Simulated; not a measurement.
**GaP (F-43m): Cl_P, q = +2**

How does the lattice of GaP (F-43m) respond to Cl_P at charge +2, and which states lie at the filling edge? The model is a cell of 54 host atoms with 1 P taken out and 1 Cl put in.

Main program and level: unnamed code; plane-wave PAW DFT, r2SCAN and HSE06; relaxation and single points of a defect supercell at fixed charge in a uniform background.

## (1) The starting structure

The cell holds 54 atoms: 27 Ga, 26 P and 1 Cl. Its edges and angles: a = 11.565 Å, b = 11.565 Å, c = 11.565 Å, α = 60.0°, β = 60.0°, γ = 60.0°. It derives from GaP (space group F-43m). Nearest the centre at fractional (0.583, 0.583, 0.250): Cl26 at 0.00 Å, Ga33 at 2.36 Å, Ga45 at 2.36 Å, Ga49 at 2.36 Å, Ga51 at 2.36 Å, P8 at 3.85 Å, P20 at 3.85 Å, P10 at 3.85 Å. The cell carries charge +2.

As a file:

```xyz
54
Lattice="0.0000 8.1774 8.1774 8.1774 0.0000 8.1774 8.1774 8.1774 0.0000" Properties=species:S:1:pos:R:3 pbc="T T T"
Ga    0.0000    0.0000    0.0000
P     4.0887    4.0887    4.0887
Ga    2.7258    2.7258    0.0000
P     6.8145    6.8145    4.0887
Ga    5.4517    5.4517    0.0000
P     9.5404    9.5404    4.0887
Ga    2.7258    0.0000    2.7258
P     6.8145    4.0887    6.8145
Ga    5.4516    2.7258    2.7258
P     9.5403    6.8145    6.8145
Ga    8.1774    5.4517    2.7258
P    12.2662    9.5404    6.8145
Ga    5.4517    0.0000    5.4517
P     9.5404    4.0887    9.5404
Ga    8.1774    2.7258    5.4517
P    12.2662    6.8145    9.5404
Ga   10.9033    5.4517    5.4517
P    14.9920    9.5404    9.5404
Ga    0.0000    2.7258    2.7258
P     4.0887    6.8145    6.8145
Ga    2.7258    5.4516    2.7258
P     6.8145    9.5403    6.8145
Ga    5.4517    8.1774    2.7258
P     9.5404   12.2662    6.8145
Ga    2.7258    2.7258    5.4516
Cl    6.8145    6.8145    9.5403
Ga    5.4516    5.4516    5.4516
P     9.5403    9.5403    9.5403
Ga    8.1774    8.1774    5.4516
P    12.2662   12.2662    9.5403
Ga    5.4517    2.7258    8.1774
P     9.5404    6.8145   12.2662
Ga    8.1774    5.4516    8.1774
P    12.2662    9.5403   12.2662
Ga   10.9033    8.1774    8.1774
P    14.9920   12.2662   12.2662
Ga    0.0000    5.4517    5.4517
P     4.0887    9.5404    9.5404
Ga    2.7258    8.1774    5.4517
P     6.8145   12.2662    9.5404
Ga    5.4517   10.9033    5.4517
P     9.5404   14.9920    9.5404
Ga    2.7258    5.4517    8.1774
P     6.8145    9.5404   12.2662
Ga    5.4516    8.1774    8.1774
P     9.5403   12.2662   12.2662
Ga    8.1774   10.9033    8.1774
P    12.2662   14.9920   12.2662
Ga    5.4517    5.4517   10.9033
P     9.5404    9.5404   14.9920
Ga    8.1774    8.1774   10.9033
P    12.2662   12.2662   14.9920
Ga   10.9033   10.9033   10.9033
P    14.9920   14.9920   14.9920
```

Known beforehand: the electronic dielectric constant, 10.68, and the static one, 12.72, computed on the host (DFPT, PBEsol).

The cell's shortest repeat is 11.6 Å.

## (2) Relaxation, r2SCAN

Random displacements of about 0.05 Å break the site symmetry at the start, so that the relaxation can reach a distorted minimum if there is one. Forces are taken on a 2×2×2 shifted mesh. The cell holds 2 electrons fewer than the neutral one, with a uniform background that keeps it neutral on the whole.

File qp2.relax/input.yaml:

```yaml
crystal:
  lattice:
    - [0.0, 2.7258125, 2.7258125]
    - [2.7258125, 0.0, 2.7258125]
    - [2.7258125, 2.7258125, 0.0]
  atoms:
    - { symbol: Ga, position: [0.0, 0.0, 0.0] }
    - { symbol: P, position: [0.75, 0.75, 0.75] }
  supercell: [3, 3, 3]
  defects: [{ substitution: { at: 25, symbol: Cl } }]
total_charge: 2
basis:
  ecutwfc: 500
  xc_grid: 2
hamiltonian:
  xc: r2scan
  pseudopotentials: { kind: paw, paw: { folder: soft_1 } }
kpoints:
  mp_grid: { grid: [2, 2, 2], shift: [0.5, 0.5, 0.5] }
scf:
  occupations: { method: fixed }
  max_iter: 60
output:
  forces: true
  charged_corrections:
    epsilon: 10.68
    static_epsilon: 12.72
    defect_position: [0.583333, 0.583333, 0.25]
relax:
  f_tol: 0.02
  max_steps: 60
  random_displacement: { amplitude: 0.05, seed: 7306 }
checkpoint:
  write: "../qp2.relax.run"
  compress: false
  write_wavefunctions: true
  write_every: 100000
```

The run is started by

```sh
> dft run input.yaml --threads 32 --pin off --max-ram 84787MiB --backend cuda --events-out ev --progress --plain --runs-dir out --max-vram 78GiB
```

Numbers of over 12 decimals in the logs are rounded to 6 here.

The log of the run:

```text
[... repeated set-up lines and file paths are left out, and long positions are rounded to six places ...]
Engine: dft, aarch64-unknown-linux-gnu
Pseudopotentials: kind: paw
Pseudopotential: Ga, paw, valence charge 13, recommended cutoff 500 eV (meta_gga), soft_1/Ga.paw
Pseudopotential: P, paw, valence charge 5, recommended cutoff 500 eV (meta_gga), soft_1/P.paw
Pseudopotential: Cl, paw, valence charge 7, recommended cutoff 500 eV (meta_gga), soft_1/Cl.paw
Functional definition: r2SCAN
  parameter k0 = 0.174
  parameter k1 = 0.065
  parameter a1 = 4.9479
  exchange = r2scan_x(k0 = k0, k1 = k1, a1 = a1)
  correlation = r2scan_c
[...]
Crystal: 54 atoms, lattice volume = 1093.658 Å³
Basis set: ecut = 500 eV, 27725 PW (Γ), exchange–correlation on 180×180×180 points (8 copies of the dense FFT grid, shifted against one another)
Bands: 297, of which v1, the nominal top of the filled ones, is band 243 counted from 1 (242 counted from 0)
Symmetry: 1 space group operations
k-points: 4 of 8 (time reversal used)
Non-local potential: Ga, projectors of the file, l = 0: 2, l = 1: 2, l = 2: 3, l = 3: 1
Non-local potential: P, projectors of the file, l = 0: 2, l = 1: 2, l = 2: 1
Non-local potential: Cl, projectors of the file, l = 0: 2, l = 1: 2, l = 2: 1
PAW form: soft (Blöchl's): semilocal exchange-correlation on the pseudo side does not see the compensation charge
PAW frozen core: Ga, regenerated for the run's functional (the file was generated under x = pbe(κ = 0.804, μ = 0.219515), c = pbe(β = 0.066725))
PAW frozen core: P, regenerated for the run's functional (the file was generated under x = pbe(κ = 0.804, μ = 0.219515), c = pbe(β = 0.066725))
PAW frozen core: Cl, regenerated for the run's functional (the file was generated under x = pbe(κ = 0.804, μ = 0.219515), c = pbe(β = 0.066725))
PAW one-centre angular grid: Ga, 590 points (default); XC on 160 Gauss nodes
PAW one-centre angular grid: P, 302 points (default); XC on 160 Gauss nodes
PAW one-centre angular grid: Cl, 302 points (default); XC on 160 Gauss nodes
Initial density: superposition of atomic densities (chi_scale 0.1, normalization cell, long waves kept (reshape's long-wave potential 0.36 eV rms))
Initial wavefunctions: pseudopotential atomic-orbital guess
[...]
Functional: x = r2scan, c = r2scan; τ floored in thin density (d = 2e-4 eV/Å³)
SCF iter   1: F=—  HF=-123212.382058 eV  |Δ(HF+E_count)|=         —  Δρ=6.45e-2  dr2=5.82e1  dr2_τ=7.11e-1  Hψ=3593
preconditioner: auto → Resta (q_TF=auto, 2.383 Å⁻¹)  ε∞=3.7  [insulator: Δε(μ)=2.110 eV  Ē_g=15.055 eV  n_scr=258 (ndim 8)  ℏωp=24.8 eV  f_vac=0.000  ε∞_Penn≈3.7]
SCF iter   2: F=—  HF=-123201.568102 eV  |Δ(HF+E_count)|=    1.08e1  Δρ=3.11e-2  dr2=1.02e1  dr2_τ=2.18e-1  Hψ=2673
[...]
SCF iter   9: F=-123200.088300 eV  HF=-123200.088302 eV  |Δ(HF+E_count)|=   6.70e-6  Δρ=1.28e-5  dr2=1.63e-6  dr2_τ=3.73e-8  Hψ=5084
SCF 1 converged in 9 iterations: F = -123200.088300 eV  dr2 = 1.63e-6
  greatest PAW one-centre occupation: 0.994 electrons in one spin orbital (limit 2), on the Ga atom at site 44 (counted from 0), in its partial waves of l = 2
relax step   1: F+E_penalty+E_count = -123200.08829952 eV  Δ(F+E_penalty+E_count) = +0.000e0 eV  max|allowed force component| = 2.219e0 eV/Å  Δτ_max = 0.0000 Å  (9 SCF iters, dr2 threshold 1.00e-5 eV, accepted)
[... the SCF cycles and remarks between the steps are left out from here to the last step ...]
relax step   2: F+E_penalty+E_count = -123202.03069778 eV  Δ(F+E_penalty+E_count) = -1.942e0 eV  max|allowed force component| = 7.626e-1 eV/Å  Δτ_max = 0.1952 Å  (6 SCF iters, dr2 threshold 1.00e-4 eV, accepted)
relax step   3: F+E_penalty+E_count = -123202.37398764 eV  Δ(F+E_penalty+E_count) = -3.433e-1 eV  max|allowed force component| = 4.720e-2 eV/Å  Δτ_max = 0.1563 Å  (6 SCF iters, dr2 threshold 3.63e-5 eV, accepted)
[...]
SCF iter   1: F=—  HF=-123202.364981 eV  |Δ(HF+E_count)|=         —  Δρ=1.15e-3  dr2=7.20e-3  dr2_τ=6.91e-3  Hψ=2707
[...]
SCF iter   7: F=-123202.377202 eV  HF=-123202.377202 eV  |Δ(HF+E_count)|=   2.26e-7  Δρ=1.53e-6  dr2=2.38e-8  dr2_τ=1.20e-9  Hψ=4444
SCF 4 converged in 7 iterations: F = -123202.377202 eV  dr2 = 2.38e-8
relax step   4: F+E_penalty+E_count = -123202.37720166 eV  Δ(F+E_penalty+E_count) = -3.214e-3 eV  max|allowed force component| = 7.810e-3 eV/Å  Δτ_max = 0.0263 Å  (7 SCF iters, accepted)
[...]
NSCF: frozen V_eff on 4 k-points
the band table was solved once a step of the walk had ended and its energy, with any forces and stress, was formed, with the checks that follow a solve (5811 applications of the Hamiltonian). They found nothing against the state; [...]
[...]
iter 1 solved again at ethr=4.82e-12 eV; its pass at ethr=3.10e-3 eV (dr2=2.34e-8 eV) is discarded
SCF iter   1: F=—  HF=-123202.377202 eV  |Δ(HF+E_count)|=         —  Δρ=1.53e-6  dr2=2.38e-8  dr2_τ=1.20e-9  Hψ=4276
[...]
SCF iter   2: F=-123202.377202 eV  HF=-123202.377202 eV  |Δ(HF+E_count)|=   9.33e-9  Δρ=9.38e-7  dr2=7.38e-9  dr2_τ=1.24e-10  Hψ=3169
SCF 5 converged in 2 iterations: F = -123202.377202 eV  dr2 = 7.38e-9
[...]
NSCF: frozen V_eff on 4 k-points
the band table was solved once a step of the walk had ended and its energy, with any forces and stress, was formed, with the checks that follow a solve (4277 applications of the Hamiltonian). They found nothing against the state; [...]
SCF converged after 2 iterations
Free energy (F): -123202.377202 eV
Harris-Foulkes:  -123202.377202 eV  (|F-HF|=5.27e-9)
Internal energy: -123202.377202 eV  (E = F + TS)
E sigma→0 (E₀):  -123202.377202 eV
Fermi energy:    6.678235 eV
--- Per-component energies (eV) ---
  E_band       = -1866.720856
  E_kinetic    = 4923.861654
  E_local      = -45486.814342  (includes V_loc(G=0)·N_el)
  E_nonlocal   = -1600.487509
  E_hartree    = 27553.690150
  E_xc         = -3411.656492
  E_vxc        = -3360.103125  (∫ρ·V_xc dr)
  E_paw        = -69568.897721  (= ΣΔE_a)
  E_vpaw       = -11611.724421  (= ΣTr[D̂ρ^β])
  E_aug_tail   = 0.000856  (compensation charges beyond the density's cutoff)
  E_vtau       = 161.166105  (kinetic-family band-sum trace: ∫τ·v_τ [+ j·A + Jᵃ·Aᵃ] dr)
  E_ewald      = -35591.942731
  E_core_change = -20.131069  (= ΣΔE_core)
  E_smearing   = -0.000000  (= −TS)
  E_closure    = -0.000000  (closes the sum)
  E_deformation_potential = 26.878684  (in the stress; not in F)
  Σ components = -123202.377202   (vs F -123202.377202, Δ=0.00e0)
--- Forces (eV/Å), atoms counted from 1 ---
  atom   1  Ga    -0.00124068    -0.00119628     0.00033976
  atom   2  P     -0.00188881    -0.00195059    -0.00040506
  [... 4 atoms left out ...]
  [... 48 more lines of this table ...]
  max |Σ_I F_I| component: 6.05e-4 eV/Å
--- Charged-cell corrections in eV (Makov–Payne, q = +2.000 e, ε = 12.720) ---
  F (periodic)     = -123202.377202  (uncorrected; the corrections below are reported, never added to it)
  E_corr1          = +0.634708  (monopole, q²α_M/2εL)
  F Makov-Payne    = -123201.742494  (F + E_corr1; no measured alignment; for a localised charge, not one spread in a band: unchecked)
  no potential alignment in this run, which stands beside a crystal: run the host's input off dft write-host-input, and read the two finished runs by dft place-levels (neither reads a slab, a wire or a sheet, whose cell leaves a vacuum)
--- Band table (eV) ---
  k-point 0: bands = ["-10.4965", "-8.6532", "-8.6510", "-8.6507", "-8.5933", "-8.5932", "-8.5912", "-8.5909", "-8.5908", "-8.5867", [... rest cut ...]
  k-point 1: bands = ["-10.4965", "-8.6533", "-8.6510", "-8.6502", "-8.5933", "-8.5931", "-8.5914", "-8.5893", "-8.5882", "-8.5878", [... rest cut ...]
--- Relaxed structure (4 steps of the walk, 4 accepted, 0 SCFs on fresh bases) ---
  F+E_penalty+E_count = -123202.37720166 eV   max|allowed force component| = 7.810e-3 eV/Å
  atoms:
    - { symbol: Ga, position: [0.000807, -0.000684, -0.000112] }
    - { symbol: P, position: [0.250864, 0.249400, 0.249505] }
    [... 4 atoms left out ...]
  [... 48 more lines of this table ...]
```

Run time: 8.2 s. Hardware: 1 × NVIDIA GB200 with 32 threads of Arm Neoverse V2, shared host; peak memory 3 GiB; 29 s of CPU time.

The steps of the relaxation:

| step | energy less that of the first step (eV) | largest force component (eV/Å) |
| --- | --- | --- |
| 1 | 0.0000 | 2.2185 |
| 2 | -1.9424 | 0.7626 |
| 3 | -2.2857 | 0.0472 |
| 4 | -2.2889 | 0.0078 |

The atoms that moved most (Å, from the sites as typed, ahead of the random displacement, the mean shift of all atoms taken out):

```
atom      dx      dy      dz  length
Ga49  -0.175  -0.176   0.175   0.303
Ga45  -0.174   0.173  -0.174   0.301
Ga33   0.173  -0.173  -0.174   0.300
Ga51   0.173   0.173   0.173   0.300
 P30  -0.014  -0.014  -0.032   0.038
 P20  -0.013  -0.032  -0.014   0.037
  P8  -0.032  -0.013  -0.014   0.037
 P48  -0.013   0.032   0.014   0.037
```

The largest force component ends at 0.0078 eV/Å, within the tolerance of 0.02 eV/Å. The energy fell by 2.29 eV, counted from the randomly displaced start.

Neighbours of Cl26 at the end:

| atom | distance (Å) |
| --- | --- |
| Ga51 | 2.658 |
| Ga33 | 2.661 |
| Ga45 | 2.662 |
| Ga49 | 2.666 |
| P28 | 3.871 |
| P44 | 3.872 |
| P10 | 3.872 |
| P22 | 3.872 |
| P32 | 3.872 |
| P14 | 3.873 |
| P38 | 3.874 |
| P36 | 3.875 |
| P48 | 3.875 |
| P8 | 3.876 |
| P20 | 3.876 |
| P30 | 3.878 |

## (3) Levels and charges at this geometry

This run also reports how far each state near the gap is spread.

File qp2.semi/input.yaml:

```yaml
crystal:
  checkpoint: "../qp2.relax.run"
  host: checkpoint
total_charge: 2
basis:
  ecutwfc: 500
  xc_grid: 2
hamiltonian:
  xc: r2scan
  pseudopotentials: { kind: paw, paw: { folder: soft_1 } }
kpoints:
  mp_grid: { grid: [2, 2, 2], shift: [0.5, 0.5, 0.5] }
scf:
  occupations: { method: fixed }
  max_iter: 60
output:
  forces: true
  charged_corrections:
    epsilon: 10.68
    static_epsilon: 12.72
    defect_position: [0.583333, 0.583333, 0.25]
  eigenvalues: true
  eigenstates: { localisation: true }
checkpoint:
  read: "../qp2.relax.run"
  write: "../qp2.semi.run"
  compress: false
  write_wavefunctions: false
  write_every: 100000
```

The log of the run:

```text
[...]
crystal.checkpoint: the structure is that of <dir>, a `relax` run, at its step 4: its result, under r2scan at a charge of 2 e; 54 atoms read, 0 with a starting moment; crystal.structure_sha256 for this input is
[...]
device memory: the entry about to start is reckoned to put 14.6 GiB on a device that reports 160.7 GiB free (of which the cap on the GPU budget leaves the run 78.0 GiB)
GPU FFT provider: cuFFT
GPU libraries: cuBLAS 13.8.1, cuFFT 12.4.0, cuSOLVER 12.3.2
GPU matrix products: emulated (plane waves: as basis.precision tells), large ones in fixed point in workspaces of 1.00 GiB
Crystal: 54 atoms, lattice volume = 1093.658 Å³
Basis set: ecut = 500 eV, 27725 PW (Γ), exchange–correlation on 180×180×180 points (8 copies of the dense FFT grid, shifted against one another)
Bands: 297, of which v1, the nominal top of the filled ones, is band 243 counted from 1 (242 counted from 0)
Symmetry: 1 space group operations
[...]
k-points: 4 of 8 (time reversal used)
[...]
Stability of the state it starts from, as read at its close in the unpolarized treatment: not read negative (Ritz values of 1 − χ₀K, real part plus size of imaginary part, from 1.0 to 1.2, by its mixing steps under no symmetry)
[...]
GPU buffer pool allocated for 729000 grid points (all kernels)
GPU transforms: local potential and band sums: pruned to the plane-wave sphere, on 90×90×90
[...]
SCF iter   1: F=—  HF=-123202.377202 eV  |Δ(HF+E_count)|=         —  Δρ=9.37e-7  dr2=7.37e-9  dr2_τ=1.24e-10  Hψ=2934
[...]
SCF iter   2: F=-123202.377202 eV  HF=-123202.377202 eV  |Δ(HF+E_count)|=   3.81e-9  Δρ=5.94e-7  dr2=3.10e-9  dr2_τ=4.92e-11  Hψ=2186
SCF 1 converged in 2 iterations: F = -123202.377202 eV  dr2 = 3.10e-9
[...]
SCF converged after 2 iterations
Free energy (F): -123202.377202 eV
[...]
Internal energy: -123202.377202 eV  (E = F + TS)
E sigma→0 (E₀):  -123202.377202 eV
Fermi energy:    6.678235 eV
[...]
--- Forces (eV/Å), atoms counted from 1 ---
  atom   1  Ga    -0.00123850    -0.00119434     0.00034136
  atom   2  P     -0.00188962    -0.00195150    -0.00040483
  [... 4 atoms left out ...]
  [... 48 more lines of this table ...]
  max |Σ_I F_I| component: 6.07e-4 eV/Å
--- Charged-cell corrections in eV (Makov–Payne, q = +2.000 e, ε = 10.680 of the electrons, 12.720 with the ions) ---
[...]
E_corr1          = +0.755944  (monopole, q²α_M/2εL)
  F Makov-Payne    = n/a  (the rows are of the electrons' constant alone; dft place-levels tells what screens the charge)
[...]
--- Band table (eV) ---
[...]
```

It took 3.4 s on 1 × NVIDIA GB200 with 32 threads; peak memory 2.1 GiB; 28 s of CPU time.

From eigenstates.tsv, first k-point; energies on the run's zero. The participation number counts the atoms that a state is spread over, of 54; bands count from 0.

```csv
spin,band,energy (eV),occupation,participation,largest share on,share
both,237,5.932,2.00,39.5,P36,0.04
both,238,5.952,2.00,39.0,P52,0.05
both,239,6.127,2.00,42.6,P52,0.04
both,240,6.127,2.00,42.6,P52,0.04
both,241,6.678,2.00,38.2,P50,0.04
both,242,6.678,2.00,38.2,P4,0.04
both,243,8.319,0.00,16.7,Ga49,0.11
both,244,8.954,0.00,36.5,Ga51,0.09
both,245,9.020,0.00,48.8,Ga51,0.04
both,246,9.025,0.00,49.4,Ga49,0.05
both,247,9.026,0.00,49.2,Ga33,0.05
```

Under r2SCAN at the first k-point of a 2×2×2 shifted mesh, the highest filled state is spread over 38 of 54 atoms, and the lowest empty one, 1.64 eV above it, is spread over 17 of 54 atoms.

## (4) Single point on the relaxed structure, HSE06

Exact exchange opens the gap and lessens the self-interaction that spreads bound carriers; this run is a single point, since a relaxation would cost many times more. This run also reports how far each state near the gap is spread.

qp2.hybm/input.yaml, as its differences from qp2.semi/input.yaml of step 3:

```diff
@@ -5,6 +5,6 @@
 basis:
-  ecutwfc: 500
+  ecutwfc: 420
   xc_grid: 2
 hamiltonian:
-  xc: r2scan
+  xc: hse06
   pseudopotentials: { kind: paw, paw: { folder: soft_1 } }
@@ -24,4 +24,3 @@
 checkpoint:
-  read: "../qp2.relax.run"
-  write: "../qp2.semi.run"
+  write: "../qp2.hybm.run"
   compress: false
```

The log of the run:

```text
[...]
davidson cushion auto → on  (no smearing: the cushion is to keep the highest requested band from converging to the state above it; pin scf.eigensolver.cushion to override)
[...]
Crystal: 54 atoms, lattice volume = 1093.658 Å³
Basis set: ecut = 420 eV, 21331 PW (Γ), exchange–correlation on 160×160×160 points (8 copies of the dense FFT grid, shifted against one another)
Bands: 297, of which v1, the nominal top of the filled ones, is band 243 counted from 1 (242 counted from 0)
Symmetry: 1 space group operations
[...]
k-points: 4 of 8 (time reversal used)
[...]
SCF iter   1: F=—  HF=-122918.119396 eV  |Δ(HF+E_count)|=         —  Δρ=5.88e-2  dr2=5.34e1  Hψ=3701
[...]
SCF iter   2: F=—  HF=-122916.076608 eV  |Δ(HF+E_count)|=    2.04e0  Δρ=3.36e-2  dr2=4.74e1  Hψ=3769
[...]
SCF 4 converged in 2 iterations: F = -122935.234594 eV  dr2 = 7.50e-9
[...]
hybrid SCF converged: 3 outer / 16 inner (+10 warm-up), last move |dexx| = 2.95e-8 eV, tail = 1.78e-8 eV
Stability not checked: this state was not tested for a lower state beside it, because the functional holds exact exchange (a hybrid, or Hartree-Fock), whose exchange loop this test does not read (fock_operator; see scf.lower_state_search)
Free energy (F): -122935.234594 eV
[...]
Internal energy: -122935.234594 eV  (E = F + TS)
E sigma→0 (E₀):  -122935.234594 eV
Fermi energy:    6.425856 eV
[...]
--- Forces (eV/Å), atoms counted from 1 ---
  atom   1  Ga    -0.00005506    -0.00001295     0.00026350
  atom   2  P     -0.00241538    -0.00242991    -0.00086878
  [... 4 atoms left out ...]
  [... 48 more lines of this table ...]
  max |Σ_I F_I| component: 1.44e-5 eV/Å
[...]
E_corr1          = +0.755944  (monopole, q²α_M/2εL)
[...]
--- Band table (eV) ---
[...]
```

Elapsed: 22 s, on 1 × NVIDIA GB200 with 32 threads; peak memory 4.1 GiB; 1.9 min of CPU time.

In the SCF lines HF is the Harris–Foulkes energy and dr2 the Hartree energy of the density residual, in eV; the loop may stop once dr2 is under the threshold and the program's other checks hold. Hψ counts applications of the Hamiltonian.

Under HSE06 at a 2×2×2 shifted mesh the largest force component on this structure is 0.01 eV/Å.

Under HSE06 at the first k-point of a 2×2×2 shifted mesh, the highest filled state is spread over 38 of 54 atoms, and the lowest empty one, 2.09 eV above it, is spread over 17 of 54 atoms.

(Continued in part 2 of 2.)

[Logs are printed without paths, hosts, clocks, repeated set-up lines and the standing remarks that a program may print on its own settings, such as how far it seeks lower states.]

[Hosts, paths, dates, database ids (printed as entryN), source tags and the programs' standing remarks are cut or masked in the printed files.]

[A defect's name tells the site on which it was built; relaxed atoms can leave that site.]

[For some hosts the program warned that the k-mesh of the response run may be too coarse for force constants and the static dielectric constant; such warnings are not shown here.]
